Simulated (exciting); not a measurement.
## BaThO3: the Th L₃ edge from the Bethe–Salpeter equation

How far do the exchange and direct terms reshape the Th L₃ edge of BaThO3?

Method: X-ray absorption, core-level Bethe-Salpeter equation, exchange and statically screened direct term, Tamm-Dancoff, all-electron LAPW+lo LDA, in exciting sodium.

Report form: the programs' logs are mostly left out.

The database entry behind the starting cell is an old determination (1934), so it need not match the best structure at ambient conditions.

## 1. Set-up

Symmetry: Pm-3m, No. 221, cubic system. The conventional cell has a = 4.480 Å, b = 4.480 Å, c = 4.480 Å, α = 90.00°, β = 90.00°, γ = 90.00°. Th has 6 O at 2.24 Å nearest. Ba has 12 O at 3.17 Å nearest. O has 2 Th at 2.24 Å and 4 Ba at 3.17 Å nearest. Farther neighbours and most contacts between anions are not listed.

Structure file:

```cif
data_structure
_symmetry_space_group_name_H-M 'P 1'
_symmetry_Int_Tables_number 1
_cell_length_a 4.4800
_cell_length_b 4.4800
_cell_length_c 4.4800
_cell_angle_alpha 90.000
_cell_angle_beta 90.000
_cell_angle_gamma 90.000
_cell_volume 89.92
loop_
_atom_site_label
_atom_site_type_symbol
_atom_site_fract_x
_atom_site_fract_y
_atom_site_fract_z
_atom_site_occupancy
Th1 Th 0.50000 0.50000 0.50000 1
Ba2 Ba 0.00000 0.00000 0.00000 1
O3 O 0.50000 0.00000 0.50000 1
O4 O 0.00000 0.50000 0.50000 1
O5 O 0.50000 0.50000 0.00000 1
```

Differences between curves are given as r.m.s. difference over r.m.s. height.

## 2. The self-consistent potential

The species files are the program's own, with muffin-tin radii set in the input.

Contents of input.xml:

```
<input>
  <title>BaThO3</title>
  <structure speciespath="." autormt="false" epslat="1.0e-5">
    <crystal>
      <basevect>8.4659730368 0.0000000000 0.0000000000</basevect>
      <basevect>0.0000000000 8.4659730368 0.0000000000</basevect>
      <basevect>0.0000000000 0.0000000000 8.4659730368</basevect>
    </crystal>
    <species speciesfile="Th.xml" rmt="2.464">
      <atom coord="0.5000000000 0.5000000000 0.5000000000"/>
    </species>
    <species speciesfile="Ba.xml" rmt="2.464">
      <atom coord="0.0000000000 0.0000000000 0.0000000000"/>
    </species>
    <species speciesfile="O.xml" rmt="1.642">
      <atom coord="0.5000000000 0.0000000000 0.5000000000"/>
      <atom coord="0.0000000000 0.5000000000 0.5000000000"/>
      <atom coord="0.5000000000 0.5000000000 0.0000000000"/>
    </species>
  </structure>
  <groundstate do="fromscratch" xctype="LDA_PW" ngridk="3 3 3" rgkmax="7" gmaxvr="14" nempty="8" swidth="0.001" maxscl="100" epsengy="1e-5"/>
</input>
```

The run is started by

```console
$ OMP_NUM_THREADS=1 mpirun -n 2 exciting
```

Wall time 2.3 min (2 MPI ranks of Arm Neoverse N1, shared host).

The warnings file holds hints only, no warning.

The mesh shows a gap of 2.86 eV. Core levels (Dirac, from the valence top):

| atom | level | energy (eV) |
| --- | --- | --- |
| Th | 3s1/2 | -5082.6 |
| Th | 3p1/2 | -4747.0 |
| Th | 3p3/2 | -3961.1 |
| Th | 3d3/2 | -3425.1 |
| Th | 3d5/2 | -3263.8 |
| Th | 4s1/2 | -1268.7 |
| Th | 4p1/2 | -1118.7 |
| Th | 4p3/2 | -915.9 |
| Th | 4d3/2 | -675.7 |
| Th | 4d5/2 | -638.2 |
| Th | 4f5/2 | -322.8 |
| Th | 4f7/2 | -313.2 |
| Th | 5s1/2 | -271.3 |
| Th | 5p1/2 | -214.1 |
| Th | 5p3/2 | -167.4 |

## 3. A richer basis for the empty states

Each species file gets more local orbitals, built from u and its energy derivative at 0.15 Ha and u at 0.9 Ha.

input.xml is that of step 2.

Contents of SPECIES.xml, added lines:

```
<lo l="L">  <!-- L = 0, 1, 2, and 3 from Cs on -->
  <wf matchingOrder="0" trialEnergy="0.1500" searchE="false"/>
  <wf matchingOrder="1" trialEnergy="0.1500" searchE="false"/>
  <wf matchingOrder="0" trialEnergy="0.9000" searchE="false"/>
</lo>
```

The run is started by

```console
$ OMP_NUM_THREADS=1 mpirun -n 2 exciting
```

Run time: 2.5 min. Hardware: 2 MPI ranks.

Against the first ground state the total energy moves by -7 meV an atom and the gap by 0.00 eV.

## 4. Screening, kernels and BSE for Th atom 1

The absorber has 6 O at 2.24 Å (octahedral, site symmetry m-3m).

Edit input.xml of step 3 so:

```diff
@@ -20,3 +20,19 @@
   </structure>
-  <groundstate do="fromscratch" xctype="LDA_PW" ngridk="3 3 3" rgkmax="7" gmaxvr="14" nempty="8" swidth="0.001" maxscl="100" epsengy="1e-5"/>
+  <groundstate do="skip" xctype="LDA_PW" ngridk="3 3 3" rgkmax="7" gmaxvr="14" nempty="8" swidth="0.001" maxscl="100" epsengy="1e-5"/>
+  <xs xstype="BSE" ngridk="3 3 3" ngridq="3 3 3" vkloff="0.097 0.273 0.493" rgkmax="7" nempty="59" gqmax="3" lmaxapwwf="5" lmaxemat="3" broad="0.13083" tevout="true">
+    <energywindow intv="593.052 594.669" points="440"/>
+    <screening screentype="full" nempty="84"/>
+    <BSE xas="true" xasspecies="1" xasatom="1" xasedge="L3" bsetype="singlet" nstlxas="1 55"/>
+    <qpointset>
+      <qpoint>0 0 0</qpoint>
+    </qpointset>
+    <plan>
+      <doonly task="xsgeneigvec"/>
+      <doonly task="writepmatxs"/>
+      <doonly task="scrgeneigvec"/>
+      <doonly task="scrwritepmat"/>
+      <doonly task="screen"/>
+      <doonly task="scrcoulint"/>
+    </plan>
+  </xs>
 </input>
```

Contents of input.xml for the exchange start (cutoff and plan only):

```
  gqmax="2"
  <plan>
    <doonly task="exccoulint"/>
  </plan>
```

Contents of input.xml for the last start (plan only):

```
  <plan>
    <doonly task="bse"/>
  </plan>
```

The run is started by

```console
$ OMP_NUM_THREADS=1 mpirun -n 2 exciting
$ OMP_NUM_THREADS=1 mpirun -n 2 exciting
$ OMP_NUM_THREADS=2 exciting
```

Run time: 52 min. Hardware: 2 MPI ranks.

Wall time by task: xsgeneigvec 40 s, writepmatxs 34 s, scrgeneigvec 34 s, scrwritepmat 12 s, screen 2.6 min, scrcoulint 9.5 min, exccoulint 33 min, bse 4.5 min.

The Th L₃ spectrum of Th atom 1 (energy from the Kohn–Sham onset, core level to the lowest empty state found on the meshes used, 16149.76 eV; the ground-state mesh sets it, and the shifted mesh has its lowest transition 0.37 eV above it; Im ε scaled to the maximum of the singlet run; cut below the end of the band set):

| E (eV) | Im ε |
| --- | --- |
| -11.5 | 0.08 |
| -11.0 | 0.09 |
| -10.5 | 0.09 |
| -10.0 | 0.10 |
| -9.5 | 0.10 |
| -9.0 | 0.11 |
| -8.5 | 0.12 |
| -8.0 | 0.13 |
| -7.5 | 0.14 |
| -7.0 | 0.15 |
| -6.5 | 0.17 |
| -6.0 | 0.18 |
| -5.5 | 0.20 |
| -5.0 | 0.22 |
| -4.5 | 0.25 |
| -4.0 | 0.27 |
| -3.5 | 0.31 |
| -3.0 | 0.34 |
| -2.5 | 0.39 |
| -2.0 | 0.44 |
| -1.5 | 0.49 |
| -1.0 | 0.54 |
| -0.5 | 0.60 |
| 0.0 | 0.66 |
| 0.5 | 0.71 |
| 1.0 | 0.75 |
| 1.5 | 0.79 |
| 2.0 | 0.82 |
| 2.5 | 0.85 |
| 3.0 | 0.88 |
| 3.5 | 0.90 |
| 4.0 | 0.92 |
| 4.5 | 0.94 |
| 5.0 | 0.95 |
| 5.5 | 0.97 |
| 6.0 | 0.98 |
| 6.5 | 0.99 |
| 7.0 | 1.00 |
| 7.5 | 1.00 |
| 8.0 | 0.98 |
| 8.5 | 0.95 |
| 9.0 | 0.92 |
| 9.5 | 0.88 |
| 10.0 | 0.84 |
| 10.5 | 0.80 |
| 11.0 | 0.76 |
| 11.5 | 0.72 |
| 12.0 | 0.69 |
| 12.5 | 0.66 |
| 13.0 | 0.63 |
| 13.5 | 0.61 |
| 14.0 | 0.59 |
| 14.5 | 0.57 |
| 15.0 | 0.55 |
| 15.5 | 0.54 |
| 16.0 | 0.53 |
| 16.5 | 0.51 |
| 17.0 | 0.50 |
| 17.5 | 0.50 |
| 18.0 | 0.49 |
| 18.5 | 0.48 |
| 19.0 | 0.47 |
| 19.5 | 0.46 |
| 20.0 | 0.44 |
| 20.5 | 0.43 |
| 21.0 | 0.42 |
| 21.5 | 0.40 |
| 22.0 | 0.39 |
| 22.5 | 0.37 |
| 23.0 | 0.36 |
| 23.5 | 0.34 |

Maxima (height): 7.0 eV (1.00).

The Hamiltonian has 5940 rows. The lowest groups of eigenvalues and the brightest ones, on the scale above (the program counts from the shifted mesh's onset, 0.37 eV higher). Core spinors bring spin-forbidden partners, so dark means forbidden by spin or by symmetry, and the shifted mesh splits states that symmetry would keep together:

| energy (eV) | states within 10 meV | relative strength |
| --- | --- | --- |
| -4.366 | 4 | dark |
| -4.008 | 12 | dark |
| -3.203 | 10 | dark |
| -3.190 | 2 | dark |
| -0.274 | 4 | 0.0022 |
| -0.220 | 4 | 0.0095 |
| -0.198 | 4 | 0.050 |
| -0.054 | 4 | 0.22 |
| 0.017 | 4 | 0.19 |
| 0.073 | 4 | 0.23 |
| 7.001 | 4 | 0.28 |
| 7.088 | 8 | 0.26 |
| 7.310 | 4 | 0.24 |
| 7.418 | 4 | 1.00 |

## 5. Independent particles

Edit input.xml of step 4 so:

```diff
@@ -24,3 +24,3 @@
     <screening screentype="full" nempty="84"/>
-    <BSE xas="true" xasspecies="1" xasatom="1" xasedge="L3" bsetype="singlet" nstlxas="1 55"/>
+    <BSE xas="true" xasspecies="1" xasatom="1" xasedge="L3" bsetype="IP" nstlxas="1 55"/>
     <qpointset>
@@ -29,8 +29,3 @@
     <plan>
-      <doonly task="xsgeneigvec"/>
-      <doonly task="writepmatxs"/>
-      <doonly task="scrgeneigvec"/>
-      <doonly task="scrwritepmat"/>
-      <doonly task="screen"/>
-      <doonly task="scrcoulint"/>
+      <doonly task="bse"/>
     </plan>
```

The run is started by

```console
$ OMP_NUM_THREADS=2 exciting
```

The job ended after 4.5 s (2 threads).

Maxima (height): 10.1 eV (0.94). Against the singlet run the r.m.s. difference is 26 %. Moving the earlier curve by +3.2 eV leaves 5 %. The highest maximum lies at 10.1 eV (0.94), against 7.0 eV (1.00).

## 6. Exchange alone

Edit input.xml of step 5 so:

```diff
@@ -24,3 +24,3 @@
     <screening screentype="full" nempty="84"/>
-    <BSE xas="true" xasspecies="1" xasatom="1" xasedge="L3" bsetype="IP" nstlxas="1 55"/>
+    <BSE xas="true" xasspecies="1" xasatom="1" xasedge="L3" bsetype="RPA" nstlxas="1 55"/>
     <qpointset>
```

The run is started by

```console
$ OMP_NUM_THREADS=2 exciting
```

Run time: 4.4 min. Hardware: 2 threads.

Maxima (height): 10.1 eV (0.94). The spectrum is that of the independent-particle run within 1 %.

## 7. Direct term alone

Edit input.xml of step 6 so:

```diff
@@ -24,3 +24,3 @@
     <screening screentype="full" nempty="84"/>
-    <BSE xas="true" xasspecies="1" xasatom="1" xasedge="L3" bsetype="RPA" nstlxas="1 55"/>
+    <BSE xas="true" xasspecies="1" xasatom="1" xasedge="L3" bsetype="triplet" nstlxas="1 55"/>
     <qpointset>
```

The run is started by

```console
$ OMP_NUM_THREADS=2 exciting
```

Elapsed: 4.3 min, on 2 threads.

Maxima (height): 7.0 eV (1.00). The spectrum is that of the singlet run within 1 %.

## 8. Broadening

Changed against the first singlet run: half width (eV) from 3.56 to 10.68.

Edit input.xml of step 7 so:

```diff
@@ -21,6 +21,6 @@
   <groundstate do="skip" xctype="LDA_PW" ngridk="3 3 3" rgkmax="7" gmaxvr="14" nempty="8" swidth="0.001" maxscl="100" epsengy="1e-5"/>
-  <xs xstype="BSE" ngridk="3 3 3" ngridq="3 3 3" vkloff="0.097 0.273 0.493" rgkmax="7" nempty="59" gqmax="3" lmaxapwwf="5" lmaxemat="3" broad="0.13083" tevout="true">
+  <xs xstype="BSE" ngridk="3 3 3" ngridq="3 3 3" vkloff="0.097 0.273 0.493" rgkmax="7" nempty="59" gqmax="3" lmaxapwwf="5" lmaxemat="3" broad="0.39248" tevout="true">
     <energywindow intv="593.052 594.669" points="440"/>
     <screening screentype="full" nempty="84"/>
-    <BSE xas="true" xasspecies="1" xasatom="1" xasedge="L3" bsetype="triplet" nstlxas="1 55"/>
+    <BSE xas="true" xasspecies="1" xasatom="1" xasedge="L3" bsetype="singlet" nstlxas="1 55"/>
     <qpointset>
```

The run is started by

```console
$ OMP_NUM_THREADS=2 exciting
```

Run time: 4.5 min. Hardware: 2 threads.

Against the singlet run the r.m.s. difference is 37 %. The highest maximum lies at 7.2 eV (0.54), against 7.0 eV (1.00). Only the width of each line changes; the area stays. A table step wider than the lines misses their tops.

| E (eV) | first run | this run |
| --- | --- | --- |
| -11.0 | 0.09 | 0.18 |
| -10.0 | 0.10 | 0.20 |
| -9.0 | 0.11 | 0.21 |
| -8.0 | 0.13 | 0.23 |
| -7.0 | 0.15 | 0.25 |
| -6.0 | 0.18 | 0.28 |
| -5.0 | 0.22 | 0.30 |
| -4.0 | 0.27 | 0.33 |
| -3.0 | 0.34 | 0.36 |
| -2.0 | 0.44 | 0.38 |
| -1.0 | 0.54 | 0.41 |
| 0.0 | 0.66 | 0.44 |
| 1.0 | 0.75 | 0.46 |
| 2.0 | 0.82 | 0.49 |
| 3.0 | 0.88 | 0.51 |
| 4.0 | 0.92 | 0.52 |
| 5.0 | 0.95 | 0.53 |
| 6.0 | 0.98 | 0.54 |
| 7.0 | 1.00 | 0.54 |
| 8.0 | 0.98 | 0.54 |
| 9.0 | 0.92 | 0.54 |
| 10.0 | 0.84 | 0.53 |
| 11.0 | 0.76 | 0.52 |
| 12.0 | 0.69 | 0.50 |
| 13.0 | 0.63 | 0.49 |
| 14.0 | 0.59 | 0.47 |
| 15.0 | 0.55 | 0.45 |
| 16.0 | 0.53 | 0.44 |
| 17.0 | 0.50 | 0.42 |
| 18.0 | 0.49 | 0.40 |
| 19.0 | 0.47 | 0.38 |
| 20.0 | 0.44 | 0.36 |
| 21.0 | 0.42 | 0.35 |
| 22.0 | 0.39 | 0.33 |
| 23.0 | 0.36 | 0.31 |

## 9. Another input

In this try the input is made faulty on purpose, to show what that does.

Edit input.xml of step 8 so:

```diff
@@ -21,3 +21,3 @@
   <groundstate do="skip" xctype="LDA_PW" ngridk="3 3 3" rgkmax="7" gmaxvr="14" nempty="8" swidth="0.001" maxscl="100" epsengy="1e-5"/>
-  <xs xstype="BSE" ngridk="3 3 3" ngridq="3 3 3" vkloff="0.097 0.273 0.493" rgkmax="7" nempty="59" gqmax="3" lmaxapwwf="5" lmaxemat="3" broad="0.39248" tevout="true">
+  <xs xstype="BSE" ngridk="2 2 2" ngridq="2 2 2" vkloff="0 0 0" rgkmax="7" nempty="59" gqmax="3" lmaxapwwf="5" lmaxemat="3" broad="0.13083" tevout="true">
     <energywindow intv="593.052 594.669" points="440"/>
@@ -29,3 +29,8 @@
     <plan>
-      <doonly task="bse"/>
+      <doonly task="xsgeneigvec"/>
+      <doonly task="writepmatxs"/>
+      <doonly task="scrgeneigvec"/>
+      <doonly task="scrwritepmat"/>
+      <doonly task="screen"/>
+      <doonly task="scrcoulint"/>
     </plan>
```

Contents of input.xml for the exchange start (cutoff and plan only):

```
  gqmax="2"
  <plan>
    <doonly task="exccoulint"/>
  </plan>
```

Contents of input.xml for the last start (plan only):

```
  <plan>
    <doonly task="bse"/>
  </plan>
```

The run is started by

```console
$ OMP_NUM_THREADS=1 mpirun -n 2 exciting
$ OMP_NUM_THREADS=1 mpirun -n 2 exciting
$ OMP_NUM_THREADS=2 exciting
```

The job ended after 13 min (2 MPI ranks).

The input has a fault: a coarse mesh through the zone centre samples only symmetric points. In all it changes the k mesh from 3×3×3 to 2×2×2 and mesh offset from shifted to 0 0 0. The spectrum differs from the singlet run by 4 % r.m.s. The highest maximum lies at 6.4 eV (1.03), against 7.0 eV (1.00). The first bright state moves from -0.20 to -0.41 eV. The lowest bare transition of this run lies at 0.00 eV, against 0.37. A coarse mesh samples few band energies, and it inflates the long-range part of the attraction. Symmetric points repeat the same band energies.

| E (eV) | first run | this run |
| --- | --- | --- |
| -11.0 | 0.09 | 0.09 |
| -10.0 | 0.10 | 0.10 |
| -9.0 | 0.11 | 0.11 |
| -8.0 | 0.13 | 0.13 |
| -7.0 | 0.15 | 0.15 |
| -6.0 | 0.18 | 0.18 |
| -5.0 | 0.22 | 0.22 |
| -4.0 | 0.27 | 0.27 |
| -3.0 | 0.34 | 0.34 |
| -2.0 | 0.44 | 0.43 |
| -1.0 | 0.54 | 0.54 |
| 0.0 | 0.66 | 0.64 |
| 1.0 | 0.75 | 0.74 |
| 2.0 | 0.82 | 0.82 |
| 3.0 | 0.88 | 0.89 |
| 4.0 | 0.92 | 0.95 |
| 5.0 | 0.95 | 1.00 |
| 6.0 | 0.98 | 1.03 |
| 7.0 | 1.00 | 1.02 |
| 8.0 | 0.98 | 0.97 |
| 9.0 | 0.92 | 0.89 |
| 10.0 | 0.84 | 0.82 |
| 11.0 | 0.76 | 0.74 |
| 12.0 | 0.69 | 0.68 |
| 13.0 | 0.63 | 0.62 |
| 14.0 | 0.59 | 0.59 |
| 15.0 | 0.55 | 0.56 |
| 16.0 | 0.53 | 0.54 |
| 17.0 | 0.50 | 0.52 |
| 18.0 | 0.49 | 0.50 |
| 19.0 | 0.47 | 0.48 |
| 20.0 | 0.44 | 0.47 |
| 21.0 | 0.42 | 0.47 |
| 22.0 | 0.39 | 0.46 |
| 23.0 | 0.36 | 0.44 |

## 10. The levels of theory side by side

| level | curve passes 0.15 (eV) | highest maximum (eV) | its height |
| --- | --- | --- | --- |
| IP | -4.4 | 10.1 | 0.94 |
| RPA | -4.4 | 10.1 | 0.94 |
| direct only | -7.0 | 7.0 | 1.00 |
| singlet | -7.0 | 7.0 | 1.00 |

| E (eV) | IP | RPA | direct only | singlet |
| --- | --- | --- | --- | --- |
| -11.0 | 0.06 | 0.06 | 0.09 | 0.09 |
| -10.0 | 0.07 | 0.07 | 0.10 | 0.10 |
| -9.0 | 0.08 | 0.08 | 0.11 | 0.11 |
| -8.0 | 0.09 | 0.09 | 0.13 | 0.13 |
| -7.0 | 0.10 | 0.10 | 0.15 | 0.15 |
| -6.0 | 0.12 | 0.12 | 0.18 | 0.18 |
| -5.0 | 0.14 | 0.14 | 0.22 | 0.22 |
| -4.0 | 0.16 | 0.16 | 0.27 | 0.27 |
| -3.0 | 0.19 | 0.19 | 0.34 | 0.34 |
| -2.0 | 0.24 | 0.24 | 0.44 | 0.44 |
| -1.0 | 0.30 | 0.30 | 0.54 | 0.54 |
| 0.0 | 0.37 | 0.37 | 0.66 | 0.66 |
| 1.0 | 0.46 | 0.46 | 0.75 | 0.75 |
| 2.0 | 0.55 | 0.55 | 0.82 | 0.82 |
| 3.0 | 0.64 | 0.64 | 0.88 | 0.88 |
| 4.0 | 0.73 | 0.73 | 0.92 | 0.92 |
| 5.0 | 0.80 | 0.80 | 0.95 | 0.95 |
| 6.0 | 0.84 | 0.84 | 0.98 | 0.98 |
| 7.0 | 0.87 | 0.87 | 1.00 | 1.00 |
| 8.0 | 0.90 | 0.90 | 0.98 | 0.98 |
| 9.0 | 0.93 | 0.93 | 0.92 | 0.92 |
| 10.0 | 0.94 | 0.94 | 0.84 | 0.84 |
| 11.0 | 0.93 | 0.93 | 0.76 | 0.76 |
| 12.0 | 0.89 | 0.89 | 0.69 | 0.69 |
| 13.0 | 0.84 | 0.84 | 0.63 | 0.63 |
| 14.0 | 0.78 | 0.78 | 0.59 | 0.59 |
| 15.0 | 0.72 | 0.72 | 0.55 | 0.55 |
| 16.0 | 0.68 | 0.68 | 0.53 | 0.53 |
| 17.0 | 0.64 | 0.64 | 0.50 | 0.50 |
| 18.0 | 0.60 | 0.60 | 0.49 | 0.49 |
| 19.0 | 0.58 | 0.58 | 0.47 | 0.47 |
| 20.0 | 0.56 | 0.56 | 0.44 | 0.44 |
| 21.0 | 0.53 | 0.53 | 0.42 | 0.42 |
| 22.0 | 0.51 | 0.51 | 0.39 | 0.39 |
| 23.0 | 0.48 | 0.48 | 0.36 | 0.36 |

## 11. What came out

- absorber and edge: Th L₃, atom 1
- surroundings: 6 O at 2.24 Å (octahedral, site symmetry m-3m)
- first bright state: -0.20 eV from the Kohn–Sham onset, on this mesh
- highest maximum: 7.0 eV
- cost of the BSE run: 52 min on 2 MPI ranks of Arm Neoverse N1, shared host; the last task ran on as many threads

In words: Is a core exciton bound? Undecided on this mesh: the first bright state (over 5 % of the brightest) lies at -0.20 eV from the Kohn–Sham onset and at -0.57 eV from the lowest bare transition of its own mesh; weaker or dark states reach down to -4.37 eV. Changing the half width (eV) from 3.56 to 10.68 alters the spectrum by 37 % r.m.s. Exchange alone changes the independent-particle spectrum by 0.0 % r.m.s. Leaving exchange out of the full kernel changes the spectrum by 0.0 % r.m.s. With 27 k points the binding energies are rough, and fine structure above the first lines is partly noise of the mesh. Exchange and the short-range direct term aren't converged in the kernel cutoff. The zero comes from the unshifted 3×3×3 ground-state mesh; it is exact only where the band minimum lies on that mesh. The conduction states carry no spin here, so the exchange coupling to the spinor core hole is only partly held. This core level is treated alone, with no coupling to its spin–orbit partner. The Kohn–Sham onset, 16150 eV, is no photon energy (tabulated edge of the element: 16300 eV): the scale needs a rigid shift. No quasiparticle correction widens the gap or stretches the bands. Vibrations and energy-dependent lifetimes are left out. The structure is a published determination, not relaxed.

[Logs are printed without paths, hosts, clocks, repeated set-up lines and the standing remarks that a program may print on its own settings, such as how far it seeks lower states.]

[Hosts, paths, dates, database ids (printed as entryN), source tags and the programs' standing remarks are cut or masked in the printed files.]
